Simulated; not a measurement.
**Sc2Si2O7 (C2/m):Si_Sc, thermodynamic levels from a 88-atom cell**

Aim: at which Fermi levels does Si_Sc in Sc2Si2O7 (C2/m) change its charge? The model is a cell of 88 host atoms with 1 Sc taken out and 1 Si put in.

Main program and level: unnamed code; place-levels on PBEsol runs: charge-transition levels and formation energies with image-charge correction and potential alignment at the atomic sites.

## (1) The starting structure

The cell holds 88 atoms: 15 Sc, 17 Si and 56 O. Cell: a = 10.679 Å, b = 10.679 Å, c = 9.390 Å, α = 97.6°, β = 97.6°, γ = 105.3°. It derives from Sc2Si2O7 (space group C2/m). Nearest the centre at fractional (0.655, 0.345, 0.500): Si56 at 0.00 Å, O5 at 2.07 Å, O83 at 2.07 Å, O65 at 2.09 Å, O55 at 2.09 Å, O62 at 2.17 Å, O52 at 2.17 Å, Sc57 at 3.23 Å.

Coordinates:

```xyz
88
Lattice="6.4794 -8.4892 -0.0015 6.4794 8.4892 -0.0015 -2.0569 0.0000 9.1623" Properties=species:S:1:pos:R:3 pbc="T T T"
Sc    3.2397    1.6168   -0.0007
Sc    3.2397   -1.6168   -0.0007
Si    1.0461    0.0000    1.8655
Si    4.4048    0.0000    2.7142
O     4.1369   -1.3483    3.6095
O     1.3140   -1.3483    0.9702
O     1.3140    1.3483    0.9702
O     4.1369    1.3483    3.6095
O    -0.5142    0.0000    2.2906
O     3.6212    0.0000    1.2753
O     1.8298    0.0000    3.3044
Sc    2.2112    1.6168    4.5804
Sc    2.2112   -1.6168    4.5804
Si    0.0176    0.0000    6.4466
Si    3.3764    0.0000    7.2953
O     3.1085   -1.3483    8.1906
O     0.2855   -1.3483    5.5514
O     0.2855    1.3483    5.5514
O     3.1085    1.3483    8.1906
O    -1.5427    0.0000    6.8717
O     2.5927    0.0000    5.8564
O     0.8013    0.0000    7.8855
Sc    6.4794    5.8614   -0.0015
Sc    6.4794    2.6279   -0.0015
Si    4.2858    4.2446    1.8647
Si    7.6445    4.2446    2.7135
O     7.3766    2.8964    3.6087
O     4.5537    2.8964    0.9695
O     4.5537    5.5929    0.9695
O     7.3766    5.5929    3.6087
O     2.7255    4.2446    2.2898
O     6.8609    4.2446    1.2745
O     5.0695    4.2446    3.3036
Sc    5.4509    5.8614    4.5797
Sc    5.4509    2.6279    4.5797
Si    3.2573    4.2446    6.4459
Si    6.6161    4.2446    7.2946
O     6.3482    2.8964    8.1899
O     3.5252    2.8964    5.5506
O     3.5252    5.5929    5.5506
O     6.3482    5.5929    8.1899
O     1.6970    4.2446    6.8710
O     5.8324    4.2446    5.8557
O     4.0410    4.2446    7.8848
Sc    6.4794   -2.6279   -0.0015
Sc    6.4794   -5.8614   -0.0015
Si    4.2858   -4.2446    1.8647
Si    7.6445   -4.2446    2.7135
O     7.3766   -5.5929    3.6087
O     4.5537   -5.5929    0.9695
O     4.5537   -2.8964    0.9695
O     7.3766   -2.8964    3.6087
O     2.7255   -4.2446    2.2898
O     6.8609   -4.2446    1.2745
O     5.0695   -4.2446    3.3036
Si    5.4509   -2.6279    4.5797
Sc    5.4509   -5.8614    4.5797
Si    3.2573   -4.2446    6.4459
Si    6.6161   -4.2446    7.2946
O     6.3482   -5.5929    8.1899
O     3.5252   -5.5929    5.5506
O     3.5252   -2.8964    5.5506
O     6.3482   -2.8964    8.1899
O     1.6970   -4.2446    6.8710
O     5.8324   -4.2446    5.8557
O     4.0410   -4.2446    7.8848
Sc    9.7191    1.6168   -0.0022
Sc    9.7191   -1.6168   -0.0022
Si    7.5255    0.0000    1.8640
Si   10.8842    0.0000    2.7127
O    10.6164   -1.3483    3.6080
O     7.7934   -1.3483    0.9687
O     7.7934    1.3483    0.9687
O    10.6164    1.3483    3.6080
O     5.9652    0.0000    2.2891
O    10.1006    0.0000    1.2738
O     8.3092    0.0000    3.3029
Sc    8.6906    1.6168    4.5789
Sc    8.6906   -1.6168    4.5789
Si    6.4970    0.0000    6.4451
Si    9.8558    0.0000    7.2939
O     9.5879   -1.3483    8.1891
O     6.7649   -1.3483    5.5499
O     6.7649    1.3483    5.5499
O     9.5879    1.3483    8.1891
O     4.9367    0.0000    6.8702
O     9.0721    0.0000    5.8550
O     7.2807    0.0000    7.8841
```

Known beforehand: the electronic dielectric constant, principal values (3.42, 3.63, 3.74), and the static one, principal values (9.15, 10.01, 12.25), computed on the host (DFPT, PBEsol).

The cell's shortest repeat is 9.4 Å.

## (2) Charge states

Levels follow from differences of total energies between charge states, each relaxed by itself.

Random displacements of about 0.05 Å break the site symmetry at the start, so that the relaxation can reach a distorted minimum if there is one. Forces are taken at the zone centre alone. The cell holds 1 electron fewer than the neutral one, with a uniform background that keeps it neutral on the whole.

One state's input; the others differ in charge, spin, start and seed, and in occupations where the table says so.

The input, qp1.relax/input.yaml:

```yaml
crystal:
  lattice:
    - [3.23970323, -4.24461095, -0.00073811]
    - [3.23970323, 4.24461095, -0.00073811]
    - [-1.02847496, 0.0, 4.58114321]
  atoms:
    - { symbol: Sc, position: [0.30955155, 0.69044845, 0.0] }
    - { symbol: Sc, position: [0.69044845, 0.30955155, 0.0] }
    - { symbol: Si, position: [0.22609823, 0.22609823, 0.40727972] }
    - { symbol: Si, position: [0.77390177, 0.77390177, 0.59272028] }
    - { symbol: O, position: [0.92239683, 0.60475754, 0.78813992] }
    - { symbol: O, position: [0.39524246, 0.07760317, 0.21186008] }
    - { symbol: O, position: [0.07760317, 0.39524246, 0.21186008] }
    - { symbol: O, position: [0.60475754, 0.92239683, 0.78813992] }
    - { symbol: O, position: [0.0, 0.0, 0.5] }
    - { symbol: O, position: [0.60309076, 0.60309076, 0.27857104] }
    - { symbol: O, position: [0.39690924, 0.39690924, 0.72142896] }
  supercell: [2, 2, 2]
  defects: [{ substitution: { at: 55, symbol: Si } }]
total_charge: 1
basis:
  ecutwfc: 420
  xc_grid: 2
hamiltonian:
  xc: pbesol
kpoints:
  mp_grid: { grid: [1, 1, 1] }
scf:
  occupations: { method: fixed }
  max_iter: 100
output:
  forces: true
  charged_corrections:
    epsilon: [[3.73, 0.0, 0.05], [0.0, 3.63, 0.0], [0.05, 0.0, 3.43]]
    static_epsilon: [[12.14, 0.0, -0.56], [0.0, 10.01, 0.0], [-0.56, 0.0, 9.26]]
relax:
  f_tol: 0.02
  max_steps: 80
  random_displacement: { amplitude: 0.05, seed: 3772 }
checkpoint:
  write: "../qp1.relax.run"
  compress: false
  write_wavefunctions: true
  write_every: 100000
```

The run is started by

```bash
dft run input.yaml --threads 4 --pin off --max-ram 6594MiB --backend cpu --events-out ev --progress --plain --runs-dir out
```

The relaxed structure is kept and the sampling changed to a 2×2×2 shifted mesh.

The run of this state that the levels use, under PBEsol:

The input, qp1.point/input.yaml:

```yaml
crystal:
  checkpoint: "../qp1.relax.run"
  host: checkpoint
total_charge: 1
basis:
  ecutwfc: 420
  xc_grid: 2
hamiltonian:
  xc: pbesol
kpoints:
  mp_grid: { grid: [2, 2, 2], shift: [0.5, 0.5, 0.5] }
scf:
  occupations: { method: fermi_dirac, width: 0.01 }
  max_iter: 100
output:
  forces: true
  eigenvalues: true
  charged_corrections:
    epsilon: [[3.73, 0.0, 0.05], [0.0, 3.63, 0.0], [0.05, 0.0, 3.43]]
    static_epsilon: [[12.14, 0.0, -0.56], [0.0, 10.01, 0.0], [-0.56, 0.0, 9.26]]
    defect_position: [0.654838, 0.345162, 0.5]
  eigenstates: { localisation: true }
  populations: true
  band_densities: [{ bands: [v1, v1] }, { bands: [c1, c1] }]
  write_density: true
  write_potential: true
  volumetric_format: npy
checkpoint:
  read: "../qp1.relax.run"
  write: "../qp1.point.run"
  compress: false
  write_wavefunctions: false
  write_every: 100000
```

Relaxations under PBEsol at the zone centre alone; times on 4 threads of Arm Neoverse V2, shared host:

```csv
charge,moment (μB),occupations,outcome,steps,largest displacement against the far atoms (Å),time
0,1,fixed,converged,10,0.50,2.4 min
+1,0,fixed,converged,8,0.45,56 s
```

Single points under PBEsol at a 2×2×2 shifted mesh; times on 4 threads of Arm Neoverse V2, shared host:

```csv
charge,moment (μB),occupations,outcome,time
0,1,fermi-dirac,converged,4.5 min
+1,0,fermi-dirac,converged,1.8 min
```

Distances (Å) from Si56 to the nearest atoms after relaxation with PBEsol:

```csv
charge,moment (μB),1.,2.,3.,4.,5.,6.
0,1,O 1.75,O 1.75,O 1.87,O 1.97,O 2.54,O 2.90
+1,0,O 1.80,O 1.80,O 1.86,O 1.87,O 1.88,O 1.88
```

## (3) Levels against the band edges, PBEsol

A charged cell interacts with its images and the background, and its potential has another zero than the host's. place-levels removes the first by a point-charge model, screened by the static dielectric constant since the ions have relaxed around the charge, and the second by comparing potentials at atoms far from the defect.

The host is a run of the defect-free crystal in the same cutoffs, grids and k-points, so that basis and sampling errors cancel in part in the differences. The host is run in a cell of 11 atoms on a matching mesh. Its band edges are searched through the zone by a band path, so the gap is smaller than, or equal to, that on the mesh. Chemical potentials are energies per atom of Sc (hcp) and Si (diamond), run with the same functional and cutoff.

The input, levels.point.yaml:

```yaml
host:
  run: host.point.run
states: [q0_M1.point.run, qp1.point.run]
geometry_from:
  q0_M1.point.run: q0_M1.relax.run
  qp1.point.run: qp1.relax.run
  host.point.run: host.relax.run
chemical_potentials:
  Sc:
    energy: -2111.368618
    dataset: <sha256 of the dataset>
  Si:
    energy: -621.491642
    dataset: "<sha256 of the dataset>"
```

The run is started by

```bash
dft place-levels levels.point.yaml -- --threads 4 --pin off --max-ram 6594MiB
```

Numbers of over 12 decimals in the logs are rounded to 6 here.

What it wrote:

```text
(+1/0) 4.390 eV above the valence edge, 0.037 eV under the conduction edge
formation energy of charge +1: +1.795 eV with the Fermi level at the valence edge
formation energy of charge 0: +6.185 eV with the Fermi level at the valence edge
  edges by pbesol, gap 4.427 eV; the host is sampled to repeats of 25.92 Å
  the defect's cells are sampled to repeats of 25.92 Å, like sampling
  charge +1: -73789.8415 eV with its correction of +0.038 eV, at epsilon [[12.14, 0, -0.56], [0, 10.01, 0], [-0.56, 0, 9.26]], aligned at sites: -0.1593 eV, mean over 48 atomic sites at or beyond 4.70 Å from the host's site at [0.6548, 0.3452, 0.5000] by the [...]
  charge 0: +0.000 eV for its dipole among its images, +0.045 omitted
  of states[1] (qp1.point.run): how wide its charge is, is not read beside other atoms or cores, and a band state would take no correction. [...]
  of states[0] (q0_M1.point.run): its displacements don't fall off away from the defect: farther atoms stand 0.051 Å off the host's places. [...]
```

The job ended after 0.15 s (4 threads of Arm Neoverse V2, shared host).

Under PBEsol the gap is 4.43 eV, (+1/0) 4.39 eV.

Levels between the charges placed, in eV above the valence top:

```csv
,gap (eV),(+1/0)
PBEsol,4.43,4.39
```

Corrections by state:

```csv
charge,moment (μB),image terms and alignment (eV),band filling (eV),ε used,"over the lowest of its charge, as the program ranks them, band filling apart (eV)"
+1,0.0,0.038,-,"principal values (9.15, 10.01, 12.25)",0.000
0,1.0,0.000,-,-,0.000
```

From the program's caveats on the states, each cut to its opening words:

- charge +1: how wide its charge is, is not read beside other atoms or cores, and a band state would take no correction
- charge +1: its displacements don't fall off away from the defect: farther atoms stand 0.081 Å off the host's places
- charge 0 (1 μB): its displacements don't fall off away from the defect: farther atoms stand 0.051 Å off the host's places

Chemical potentials of the elements' reference phases, run alike. Formation energy by charge state (elemental references; gap 4.43 eV):

```csv
charge,at valence top (eV),at conduction bottom (eV),correction included (eV)
+1,1.80,6.22,0.04
0,6.18,6.18,0.00
```

```tsv
Fermi level (eV)	lowest formation energy (eV)
0.00	1.80
0.40	2.20
0.80	2.60
1.21	3.00
1.61	3.40
2.01	3.81
2.42	4.21
2.82	4.61
3.22	5.02
3.62	5.42
4.02	5.82
4.43	6.18
```

## (4) Effect of the sampling

The relaxations' own energies give the levels at their sampling, for comparison.

levels.relax_mesh.yaml is levels.point.yaml with these lines changed:

```diff
-  run: host.point.run
-states: [q0_M1.point.run, qp1.point.run]
-geometry_from:
-  q0_M1.point.run: q0_M1.relax.run
-  qp1.point.run: qp1.relax.run
-  host.point.run: host.relax.run
+  run: host.relax.run
+states: [q0_M1.relax.run, qp1.relax.run]
```

The run is started by

```bash
dft place-levels levels.relax_mesh.yaml -- --threads 4 --pin off --max-ram 6594MiB
```

What it wrote:

```text
(+1/0) 4.360 eV above the valence edge, 0.063 eV under the conduction edge
formation energy of charge +1: +1.792 eV with the Fermi level at the valence edge
formation energy of charge 0: +6.152 eV with the Fermi level at the valence edge
  edges by pbesol, gap 4.422 eV; the host is sampled to repeats of 9.39 Å
[... the lines on each state left out ...]
```

The job ended after 0.08 s (4 threads of Arm Neoverse V2, shared host).

Levels between neighbouring charges, in eV above the valence top:

```csv
,gap (eV),(+1/0)
the zone centre alone,4.42,4.36
a 2×2×2 shifted mesh,4.43,4.39
```

Going from the zone centre alone to a 2×2×2 shifted mesh moves the levels that carry no band-filling term by up to 0.03 eV and formation energies against the elements by up to 0.03 eV.

## (5) Levels against the band edges, LDA

LDA on the same structure is run to see how far the result rests on the functional, though not on the errors that semilocal functionals share; the sampling changes too, to the zone centre alone, so differences hold both changes.

qp1.lda/input.yaml, as its differences from qp1.point/input.yaml of step 2:

```diff
@@ -8,5 +8,5 @@
 hamiltonian:
-  xc: pbesol
+  xc: lda
 kpoints:
-  mp_grid: { grid: [2, 2, 2], shift: [0.5, 0.5, 0.5] }
+  mp_grid: { grid: [1, 1, 1] }
 scf:
@@ -27,5 +27,5 @@
   volumetric_format: npy
+  elf: true
 checkpoint:
-  read: "../qp1.relax.run"
-  write: "../qp1.point.run"
+  write: "../qp1.lda.run"
   compress: false
```

Elapsed: 14 s, on 4 threads; peak memory 1.3 GiB; 51 s of CPU time.

The input, levels.lda.yaml:

```yaml
host:
  run: host.lda.run
states: [q0_M1.lda.run, qp1.lda.run]
geometry_from:
  q0_M1.lda.run: q0_M1.relax.run
  qp1.lda.run: qp1.relax.run
  host.lda.run: host.relax.run
chemical_potentials:
  Sc:
    energy: -2089.014306
    dataset: <sha256 of the dataset>
  Si:
    energy: -608.647425
    dataset: "<sha256 of the dataset>"
```

The run is started by

```bash
dft place-levels levels.lda.yaml -- --threads 4 --pin off --max-ram 6594MiB
```

What it wrote:

```text
(+1/0) 4.228 eV above the valence edge, 0.109 eV under the conduction edge
formation energy of charge +1: +2.075 eV with the Fermi level at the valence edge
formation energy of charge 0: +6.303 eV with the Fermi level at the valence edge
  edges by lda, gap 4.337 eV; the host is sampled to repeats of 9.39 Å
[... the lines on each state left out ...]
```

The job ended after 0.14 s (4 threads).

Under LDA the gap is 4.34 eV, (+1/0) 4.23 eV.

## (6) What a wrong or other choice does

In this try the input is made faulty on purpose, to show what that does.

Another version of the file is tried.

levels.try1.yaml is levels.point.yaml with these lines changed:

```diff
-  Sc:
-    energy: -2111.368618
-    dataset: <sha256 of the dataset>
-  Si:
-    energy: -621.491642
-    dataset: "<sha256 of the dataset>"
+  Sc: -2111.368618
+  Si: -621.491642
```

The run is started by

```bash
dft place-levels levels.try1.yaml -- --threads 4 --pin off --max-ram 6594MiB
```

What it wrote:

```text
Error: YAML parse error: error: line 9 column 3: chemical_potentials.Si: expected a mapping of `energy` and `dataset` (the content sha256 that the runs behind the energy print of the element's pseudopotential file), got a number
  --> <input>:9:3
   |
 7 |   host.point.run: host.relax.run
 8 | chemical_potentials:
 9 |   Sc: -2111.368618
   |   ^ chemical_potentials.Si: expected a mapping of `energy` and `dataset` (the content sha256 that the runs behind the energy print of the element's pseudopotential file), got a number
10 |   Si: -621.491642
   |
```

Wall time 0.01 s (4 threads of Arm Neoverse V2, shared host).

The change: chemical potentials as bare numbers.

No levels were formed: the file was rejected.

## (7) The ladder

Levels between neighbouring charges, in eV above each run's own valence top:

```csv
,gap (eV),(+1/0),CPU time a state at this stage (restarts are quicker than cold starts)
"PBEsol, 2×2×2 shifted mesh",4.43,4.39,13 min
"LDA on PBEsol structures, zone centre alone",4.34,4.23,1.8 min
```

## (8) Outcome

| Quantity | Value |
| --- | --- |
| gap of the host | 4.43 eV (PBEsol) |
| level (plus 1/0) | 4.39 eV above the valence top |
| lowest of the charges placed, just above the valence top (0.02 eV) | +1 |
| lowest of the charges placed, just below the conduction bottom (0.02 eV) | 0 |
| lowest formation energy at mid-gap of the charges run, elemental references | 4.01 eV |

In words: Of the charges placed (0 and +1), the lowest changes at 4.39 eV (+1/0) above the valence top, in a gap of 4.43 eV. (+1/0) lies nearer to a band edge than the share of the finite-size correction in it (0.04 eV), and that correction holds for a localised charge alone. (+1/0) lies 0.04 eV from a band edge, less than the doubt on such levels. Charges above +1 and below 0 were not placed, so these runs say nothing of levels that involve them. States placed: +1 at 0 μB; 0 at 1 μB. Other spin states or structures, where not listed, weren't placed. Going from the zone centre alone to a 2×2×2 shifted mesh moves the levels that carry no band-filling term by up to 0.03 eV and formation energies against the elements by up to 0.03 eV. What this leaves open: PBEsol makes the gap too small and tends to spread out bound carriers; where a gas molecule sets a chemical potential or the host's formation energy, its binding is uncorrected.

[Logs are printed without paths, hosts, clocks, repeated set-up lines and the standing remarks that a program may print on its own settings, such as how far it seeks lower states.]

[Hosts, paths, dates, database ids (printed as entryN), source tags and the programs' standing remarks are cut or masked in the printed files.]

[Where a table of states has a column of steps, it counts the stored structures, which are thinned; the runs took as many ionic steps or more.]

[A defect's name tells the site on which it was built; relaxed atoms can leave that site.]

[For some hosts the program warned that the k-mesh of the response run may be too coarse for force constants and the static dielectric constant; such warnings are not shown here.]
